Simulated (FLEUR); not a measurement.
# NaCrO2: which magnetic order is lowest, part 2 of 2

Aim: find out whether NaCrO2 carries moments, and which collinear order costs least.

FLEUR MaX-R8.1; LDA (VWN) with U = 4.4 eV, J = 0.9 eV on Cr d; all-electron FLAPW, Dirac cores, scalar-relativistic bands.

So far. Step 2 (Order 1, typed as ferro +): After 23 cycles the largest moment stands at 2.83 μB. Step 4 (Run 3 (antiferro q=(0,0,1/2) +-)): It lies 17.0 meV a seeded atom under the first start, and its largest moment is 2.78 μB against 2.83 μB.

## (6) Spin–orbit coupling, moments along [001]

Spin–orbit coupling ties the spins to the lattice and lets orbital moments form.

A new self-consistent run of the start antiferro q=(0,0,1/2) +-, with the moments along z.

File inp.xml:

```
<?xml version="1.0" encoding="UTF-8" standalone="no"?>
<fleurInput fleurInputVersion="0.39">
   <comment>
      NaCrO2
   </comment>
   <calculationSetup>
      <cutoffs Kmax="4.4" Gmax="13.2" GmaxXC="13.2" numbands="230"/>
      <scfLoop itmax="130" minDistance="0.0001" maxIterBroyd="15" imix="Anderson" alpha="0.05" precondParam="0.0" spinf="2.0" sdNocoIR="T"/>
      <coreElectrons ctail="T" frcor="F" kcrel="0" coretail_lmax="0"/>
      <xcFunctional name="vwn" relativisticCorrections="F"/>
      <magnetism jspins="2"/>
      <soc l_soc="T" theta="0.0" phi="0.0" spav="F"/>
      <expertModes spex="0" secvar="F"/>
      <geometryOptimization l_f="F" forcealpha="1.0" forcemix="BFGS" epsdisp="0.00001" epsforce="0.00001"/>
      <ldaU l_linMix="F" mixParam="0.05" spinf="1.0"/>
   </calculationSetup>
   <cell>
      <bzIntegration valenceElectrons="70.0" mode="hist" fermiSmearingEnergy="0.00293995">
         <kPointListSelection listName="default-1"/>
         <xi:include xmlns:xi="http://www.w3.org/2001/XInclude" href="kpts.xml"> </xi:include>
      </bzIntegration>
      <xi:include xmlns:xi="http://www.w3.org/2001/XInclude" href="sym.xml"> </xi:include>
      <bulkLattice scale="1.0">
         <bravaisMatrix>
            <row-1>    2.8086054526867499     1.6215494210796402    10.0567444898962783</row-1>
            <row-2>   -2.8086054526867499     1.6215494210796402    10.0567444898962783</row-2>
            <row-3>    0.0000000000000000    -6.4861976843185607    20.1134889797925567</row-3>
         </bravaisMatrix>
      </bulkLattice>
   </cell>
   <atomSpecies>
      <species name="Sodium (Na)" element="Na" atomicNumber="11">
         <mtSphere radius="2.8" gridPoints="925" logIncrement="0.012"/>
         <atomicCutoffs lmax="10" lnonsphr="8"/>
         <electronConfig flipSpins="F">
            <coreConfig>(1s1/2)</coreConfig>
            <valenceConfig>(2s1/2) (2p1/2) (2p3/2) (3s1/2)</valenceConfig>
            <stateOccupation state="(3s1/2)" spinUp="0.500000" spinDown="0.500000"/>
         </electronConfig>
         <energyParameters s="3" p="3" d="3" f="4"/>
         <lo type="SCLO" l="0" n="2" eDeriv="0"/>
         <lo type="SCLO" l="1" n="2" eDeriv="0"/>
      </species>
      <species name="Chromium (3.000" element="Cr" atomicNumber="24">
         <mtSphere radius="2.37" gridPoints="783" logIncrement="0.015"/>
         <atomicCutoffs lmax="8" lnonsphr="6"/>
         <electronConfig flipSpins="F">
            <coreConfig>(1s1/2) (2s1/2) (2p1/2) (2p3/2)</coreConfig>
            <valenceConfig>(3s1/2) (3p1/2) (3p3/2) (4s1/2) (3d3/2) (3d5/2)</valenceConfig>
            <stateOccupation state="(4s1/2)" spinUp="0.5" spinDown="0.5"/>
            <stateOccupation state="(3d3/2)" spinUp="1.0" spinDown="1.0"/>
            <stateOccupation state="(3d5/2)" spinUp="3.0" spinDown="0.0"/>
         </electronConfig>
         <energyParameters s="4" p="4" d="3" f="4"/>
         <ldaU l="2" U="4.4" J="0.9" l_amf="F"/>
         <lo type="SCLO" l="0" n="3" eDeriv="0"/>
         <lo type="SCLO" l="1" n="3" eDeriv="0"/>
      </species>
      <species name="Chromium (-3.000" element="Cr" atomicNumber="24">
         <mtSphere radius="2.37" gridPoints="783" logIncrement="0.015"/>
         <atomicCutoffs lmax="8" lnonsphr="6"/>
         <electronConfig flipSpins="F">
            <coreConfig>(1s1/2) (2s1/2) (2p1/2) (2p3/2)</coreConfig>
            <valenceConfig>(3s1/2) (3p1/2) (3p3/2) (4s1/2) (3d3/2) (3d5/2)</valenceConfig>
            <stateOccupation state="(4s1/2)" spinUp="0.5" spinDown="0.5"/>
            <stateOccupation state="(3d3/2)" spinUp="1.0" spinDown="1.0"/>
            <stateOccupation state="(3d5/2)" spinUp="0.0" spinDown="3.0"/>
         </electronConfig>
         <energyParameters s="4" p="4" d="3" f="4"/>
         <ldaU l="2" U="4.4" J="0.9" l_amf="F"/>
         <lo type="SCLO" l="0" n="3" eDeriv="0"/>
         <lo type="SCLO" l="1" n="3" eDeriv="0"/>
      </species>
      <species name="Oxygen (O)" element="O" atomicNumber="8">
         <mtSphere radius="1.34" gridPoints="443" logIncrement="0.024"/>
         <atomicCutoffs lmax="6" lnonsphr="4"/>
         <electronConfig flipSpins="F">
            <coreConfig>(1s1/2)</coreConfig>
            <valenceConfig>(2s1/2) (2p1/2) (2p3/2)</valenceConfig>
            <stateOccupation state="(2p1/2)" spinUp="0.666667" spinDown="0.666667"/>
            <stateOccupation state="(2p3/2)" spinUp="1.333333" spinDown="1.333333"/>
         </electronConfig>
         <energyParameters s="2" p="2" d="3" f="4"/>
      </species>
   </atomSpecies>
   <atomGroups>
      <atomGroup species="Sodium (Na)">
         <relPos label="                   1">1.000/2.000 1.000/2.000 1.000/4.000</relPos>
         <relPos label="                   2">1.000/2.000 1.000/2.000 -1.000/4.000</relPos>
         <force calculate="T" relaxXYZ="TTT"/>
      </atomGroup>
      <atomGroup species="Chromium (3.000">
         <relPos label="                   3">.0000000000 .0000000000 .0000000000</relPos>
         <force calculate="T" relaxXYZ="TTT"/>
      </atomGroup>
      <atomGroup species="Chromium (-3.000">
         <relPos label="                   4">.0000000000 .0000000000 1.000/2.000</relPos>
         <force calculate="T" relaxXYZ="TTT"/>
      </atomGroup>
      <atomGroup species="Oxygen (O)">
         <relPos label="                   5">.2671962800 .2671962800 .1335981400</relPos>
         <relPos label="                   8">-.2671962800 -.2671962800 -.1335981400</relPos>
         <force calculate="T" relaxXYZ="TTT"/>
      </atomGroup>
      <atomGroup species="Oxygen (O)">
         <relPos label="                   6">.2671962800 .2671962800 -.3664018600</relPos>
         <relPos label="                   7">-.2671962800 -.2671962800 .3664018600</relPos>
         <force calculate="T" relaxXYZ="TTT"/>
      </atomGroup>
   </atomGroups>
   <output dos="F" band="F" slice="F">
      <bandDOS minEnergy="-.5*Htr" maxEnergy="0.5*Htr" sigma="0.015" storeEVData="T"/>
      <plotting iplot="0" polar="F">
         <plot TwoD="T" vec1="  1.0  0.0  0.0" vec2="  0.0  1.0  0.0" vec3="  0.0  0.0  1.0" zero="  0.0  0.0  0.0" file="plot"/>
      </plotting>
      <moessbauerParams electricFieldGradient="F" isomerShift="F" coreHyperfine="F" valenceHyperfine="F"/>
   </output>
</fleurInput>
```

File crystal.txt:

```
NaCrO2
&input film=F cartesian=F /
1.48625000000  0.85808700000  5.32180000000
-1.48625000000  0.85808700000  5.32180000000
0.00000000000  -3.43234800000  10.64360000000
1.8897261246
1.0 1.0 1.0

8
11 0.50000000000  0.50000000000  0.25000000000
11 0.50000000000  0.50000000000  0.75000000000
24 0.00000000000  0.00000000000  0.00000000000 : 3.000
24 0.00000000000  0.00000000000  0.50000000000 : -3.000
8 0.26719628000  0.26719628000  0.13359814000
8 0.26719628000  0.26719628000  0.63359814000
8 0.73280372000  0.73280372000  0.36640186000
8 0.73280372000  0.73280372000  0.86640186000

&soc 0.0000000 0.0000000 /
&kpt div1=8 div2=8 div3=4 gamma=T /
```

On the command line:

```
> OMP_NUM_THREADS=1 inpgen -f crystal.txt > inpgen.log  # inp.xml is then edited as shown
> OMP_NUM_THREADS=1 mpirun -n 4 fleur_MPI > fleur.log
```

It took 9.7 min on 4 MPI ranks of Intel Xeon Platinum 8488C (Sapphire Rapids), shared host; peak memory 2.5 GiB.

The run was cut off at its time limit.

## (7) Summary of results

| Quantity | Value |
| --- | --- |
| lowest state found | antiferromagnetic (typed antiferro q=(0,0,1/2) +-) |
| largest site spin moment | 2.78 μB |
| next finished state | ferromagnetic, 17.0 meV a seeded atom higher |

The lowest state found is antiferromagnetic, reached from the start antiferro q=(0,0,1/2) +-, with moments up to 2.78 μB. The next finished state costs 17 meV a seeded atom. 1 start gave no converged result and is missing from the ranking; where cut off, the energy had nearly settled 17 meV a seeded atom over the lowest. The self-consistent run with spin–orbit coupling gave no result. Only 3 starts were tried; other patterns of signs, canted and longer-period orders were not.

[Logs and program files are shortened in this print: banners, set-up blocks, solver, clock and traceback lines can be left out without a mark of their own.]

[Logs are printed without paths, hosts, clocks, repeated set-up lines and the standing remarks that a program may print on its own settings, such as how far it seeks lower states.]

[Hosts, paths, dates, database ids (printed as entryN), source tags and the programs' standing remarks are cut or masked in the printed files.]

[Where a cell is said to come from a database of computed structures, the database is the Materials Project.]
